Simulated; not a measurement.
# Co3W: parallel and opposed starts

Wanted: the moments of Co3W and the energy of each order that was tried.

Program: an electronic-structure code. Level of theory: PBEsol; plane-wave spin-polarised DFT, collinear, default PAW files, self-consistent single point. Results are calculated unless marked as measured.

Most raw output is cut from this account.

**1. The structure**

The structure is cubic, space group Pm-3m (No. 221). Conventional cell: a = 3.567 Å, b = 3.567 Å, c = 3.567 Å, α = 90.00°, β = 90.00°, γ = 90.00°. Nearest to Co lie 8 Co at 2.52 Å and 4 W at 2.52 Å. Nearest to W lie 12 Co at 2.52 Å. Farther neighbours are not listed.

As a file:

```cif
data_structure
_symmetry_space_group_name_H-M 'Pm-3m'
_symmetry_Int_Tables_number 221
_cell_length_a 3.5669
_cell_length_b 3.5669
_cell_length_c 3.5669
_cell_angle_alpha 90.000
_cell_angle_beta 90.000
_cell_angle_gamma 90.000
_cell_volume 45.38
loop_
_atom_site_label
_atom_site_type_symbol
_atom_site_symmetry_multiplicity
_atom_site_Wyckoff_symbol
_atom_site_fract_x
_atom_site_fract_y
_atom_site_fract_z
_atom_site_occupancy
Co1 Co 3 c 0.50000 0.50000 0.00000 1
W1 W 1 a 0.00000 0.00000 0.00000 1
```

**2. Start 1: ferro +++**

The first start has every moment pointing the same way.

Contents of input.yaml:

```yaml
crystal:
  lattice:
    - [3.5668730067, 0.0, 0.0]
    - [0.0, 3.5668730067, 0.0]
    - [0.0, 0.0, 3.5668730067]
  atoms:
    - { symbol: Co, position: [0.5, 0.5, 0.0], spin: 2.0 }
    - { symbol: Co, position: [0.5, 0.0, 0.5], spin: 2.0 }
    - { symbol: Co, position: [0.0, 0.5, 0.5], spin: 2.0 }
    - { symbol: W, position: [0.0, 0.0, 0.0] }
magnetization:
  spin_polarized: true
kpoints:
  mp_grid: { grid: [10, 10, 10] }
hamiltonian:
  xc: pbesol
scf:
  occupations: { method: fermi_dirac, width: 0.05 }
  lower_state_search: "off"
checkpoint:
  write: ground.run
  compress: false
  write_wavefunctions: false
  write_every: 100000
```

Launch:

```sh
> dft run input.yaml --threads 2 --pin off --max-ram 5120MiB --backend cpu --events-out ev --progress --plain --runs-dir out
```

It took 9.6 s on 2 threads of Arm Neoverse V2, shared host; peak memory 0.42 GiB.

Site moment by atom:

| atom | site moment (μB) |
| --- | --- |
| Co1 | 0.224 |
| Co2 | 0.224 |
| Co3 | 0.224 |
| W4 | -0.067 |

The run ends ferromagnetic, with moments up to 0.224 μB.

**3. Order 2, typed as antiferro q=(0,1/2,1/2) +−+−+−**

Wavevectors q are in fractions of the reciprocal vectors of the first cell as typed.

Now an order with opposed moments, at the same cutoff and smearing.

The cell is doubled to 8 atoms to hold this order.

input.yaml, the sections that differ from step 2:

```yaml
crystal:
  lattice:
    - [3.5668730067, 0.0, 0.0]
    - [0.0, 7.1337460134, 0.0]
    - [0.0, 3.5668730067, 3.5668730067]
  atoms:
    - { symbol: Co, position: [0.5, 0.25, 0.0], spin: 2.0 }
    - { symbol: Co, position: [0.5, 0.75, 0.0], spin: -2.0 }
    - { symbol: Co, position: [0.5, 0.75, 0.5], spin: 2.0 }
    - { symbol: Co, position: [0.5, 0.25, 0.5], spin: -2.0 }
    - { symbol: Co, position: [0.0, 0.0, 0.5], spin: 2.0 }
    - { symbol: Co, position: [0.0, 0.5, 0.5], spin: -2.0 }
    - { symbol: W, position: [0.0, 0.0, 0.0] }
    - { symbol: W, position: [0.0, 0.5, 0.0] }
kpoints:
  mp_grid: { grid: [10, 5, 10] }
# magnetization, hamiltonian, scf, checkpoint: as in step 2
```

Elapsed: 89 s, on 2 threads; peak memory 1.1 GiB; 3 min of CPU time.

The site moment vanishes on all atoms.

The run ends non-magnetic by the rule used here (no moment over 0.15 μB; the largest is 0.000), 0.579 meV an atom above the first run in free energy.

**4. Run 3 (antiferro q=(0,0,1/2) +−+−+−)**

A self-consistent run from these starting moments shows which magnetic state they lead to.

The cell is doubled to 8 atoms to hold this order.

This run holds the same structure in another cell (b 7.134 → 3.567 Å, c 5.044 → 7.134 Å, α 45.0 → 90.0°).

input.yaml, the sections that differ from step 3:

```yaml
crystal:
  lattice:
    - [3.5668730067, 0.0, 0.0]
    - [0.0, 3.5668730067, 0.0]
    - [0.0, 0.0, 7.1337460134]
  atoms:
    - { symbol: Co, position: [0.5, 0.5, 0.0], spin: 2.0 }
    - { symbol: Co, position: [0.5, 0.5, 0.5], spin: -2.0 }
    - { symbol: Co, position: [0.5, 0.0, 0.25], spin: 2.0 }
    - { symbol: Co, position: [0.5, 0.0, 0.75], spin: -2.0 }
    - { symbol: Co, position: [0.0, 0.5, 0.25], spin: 2.0 }
    - { symbol: Co, position: [0.0, 0.5, 0.75], spin: -2.0 }
    - { symbol: W, position: [0.0, 0.0, 0.0] }
    - { symbol: W, position: [0.0, 0.0, 0.5] }
kpoints:
  mp_grid: { grid: [10, 10, 5] }
# magnetization, hamiltonian, scf, checkpoint: as in step 3
```

It took 52 s on 2 threads; peak memory 0.76 GiB.

The site moment vanishes on all atoms.

The run ends non-magnetic by the rule used here (no moment over 0.15 μB; the largest is 0.000), 0.580 meV an atom above the first run in free energy.

**5. Order 4, typed as antiferro q=(0,0,1/2) +−+−−+**

The density is converged from the given moments; the state reached depends on that start.

This order needs a doubled cell of 8 atoms.

input.yaml: that of step 4 with these lines changed.

```diff
@@ -10,4 +10,4 @@
     - { symbol: Co, position: [0.5, 0.0, 0.75], spin: -2.0 }
-    - { symbol: Co, position: [0.0, 0.5, 0.25], spin: 2.0 }
-    - { symbol: Co, position: [0.0, 0.5, 0.75], spin: -2.0 }
+    - { symbol: Co, position: [0.0, 0.5, 0.25], spin: -2.0 }
+    - { symbol: Co, position: [0.0, 0.5, 0.75], spin: 2.0 }
     - { symbol: W, position: [0.0, 0.0, 0.0] }
```

It took 51 s on 2 threads; peak memory 0.76 GiB.

The run ends non-magnetic by the rule used here (no moment over 0.15 μB; the largest is 0.000), 0.580 meV an atom above the first run in free energy.

**6. Order 5, typed as antiferro q=(1/2,1/2,1/2) +−+−+−**

The cell is doubled to 8 atoms to hold this order.

This run holds the same structure in another cell (a 3.567 → 7.134 Å, b 3.567 → 5.044 Å, c 7.134 → 5.044 Å, α 90.0 → 60.0°, β 90.0 → 45.0°, γ 90.0 → 45.0°).

input.yaml, the sections that differ from step 5:

```yaml
crystal:
  lattice:
    - [7.1337460134, 0.0, 0.0]
    - [3.5668730067, 3.5668730067, 0.0]
    - [3.5668730067, 0.0, 3.5668730067]
  atoms:
    - { symbol: Co, position: [0.0, 0.5, 0.0], spin: 2.0 }
    - { symbol: Co, position: [0.5, 0.5, 0.0], spin: -2.0 }
    - { symbol: Co, position: [0.0, 0.0, 0.5], spin: 2.0 }
    - { symbol: Co, position: [0.5, 0.0, 0.5], spin: -2.0 }
    - { symbol: Co, position: [0.5, 0.5, 0.5], spin: 2.0 }
    - { symbol: Co, position: [0.0, 0.5, 0.5], spin: -2.0 }
    - { symbol: W, position: [0.0, 0.0, 0.0] }
    - { symbol: W, position: [0.5, 0.0, 0.0] }
kpoints:
  mp_grid: { grid: [5, 10, 10] }
# magnetization, hamiltonian, scf, checkpoint: as in step 5
```

Wall time 27 s (2 threads); peak memory 0.79 GiB; 53 s of CPU time.

The run ends non-magnetic by the rule used here (no moment over 0.15 μB; the largest is 0.000), 0.579 meV an atom above the first run in free energy.

**7. Run 6 (ferri ++−)**

input.yaml, the sections that differ from step 6:

```yaml
crystal:
  lattice:
    - [3.5668730067, 0.0, 0.0]
    - [0.0, 3.5668730067, 0.0]
    - [0.0, 0.0, 3.5668730067]
  atoms:
    - { symbol: Co, position: [0.5, 0.5, 0.0], spin: 2.0 }
    - { symbol: Co, position: [0.5, 0.0, 0.5], spin: 2.0 }
    - { symbol: Co, position: [0.0, 0.5, 0.5], spin: -2.0 }
    - { symbol: W, position: [0.0, 0.0, 0.0] }
kpoints:
  mp_grid: { grid: [10, 10, 10] }
# magnetization, hamiltonian, scf, checkpoint: as in step 6
```

Wall time 25 s (2 threads); peak memory 0.59 GiB; 48 s of CPU time.

The run ends ferromagnetic, with moments up to 0.224 μB; some typed moments turned over.

**8. The states side by side**

Lowest of the starts tried; no proof of the ground state; «order kept» is no where a typed moment turned over or fell under 0.15 μB. Ranking, by row:

| typed order | final state | order kept | energy over the lowest (meV an atom) | energy (meV a magnetic atom) | largest moment (μB) | net moment (μB a cell) | atoms |
| --- | --- | --- | --- | --- | --- | --- | --- |
| ferro +++ | ferromagnetic | yes | 0 | 0 | 0.224 | 0.54 | 4 |
| ferri ++- | ferromagnetic | no | 0 | 0 | 0.224 | 0.54 | 4 |
| antiferro q=(0,1/2,1/2) +-+-+- | non-magnetic | no | 0.579 | 0.773 | 0 | 0 | 8 |
| antiferro q=(1/2,1/2,1/2) +-+-+- | non-magnetic | no | 0.579 | 0.773 | 0 | 0 | 8 |
| antiferro q=(0,0,1/2) +-+--+ | non-magnetic | no | 0.58 | 0.773 | 0 | 0 | 8 |
| antiferro q=(0,0,1/2) +-+-+- | non-magnetic | no | 0.58 | 0.773 | 0 | 0 | 8 |

**9. Summary of results**

```
lowest state found                : ferromagnetic (typed ferro +++)
largest site moment in that state : 0.224 μB
net moment a cell in that state   : 0.54 μB
next state                        : non-magnetic, 0.773 meV a magnetic atom higher
```

Of the runs that finished, the ferromagnetic state from the start «ferro +++» lies lowest, with moments up to 0.224 μB, 0.77 meV a magnetic atom below the next, a non-magnetic state. That difference is the free energy gained by forming the moments at this smearing; at zero width it is larger. 5 of 6 starts lost or turned typed moments, so their energies belong to the state reached, not the one typed. These are free energies at a smearing of 0.05 eV; extrapolated to zero width the step to the next state is 2.10 meV a magnetic atom.

To bear in mind: Only free energies at a smearing of 0.05 eV are compared; with states at the Fermi level the differences shift at zero width. Only 2 distinct collinear end states were compared; further patterns, canted and longer-period orders are not in the ranking. The cell is a computed entry of a database, at its computed volume; whether it is the phase that this substance takes at low temperature was not checked, so the results belong to this structure alone. The program's own search for lower states was off in the run that this rests on.

[Logs and program files are shortened in this print: banners, set-up blocks, solver, clock and traceback lines can be left out without a mark of their own.]

[Logs are printed without paths, hosts, clocks, repeated set-up lines and the standing remarks that a program may print on its own settings, such as how far it seeks lower states.]

[Hosts, paths, dates, database ids (printed as entryN), source tags and the programs' standing remarks are cut or masked in the printed files.]

[Where a cell is said to come from a database of computed structures, the database is the Materials Project.]
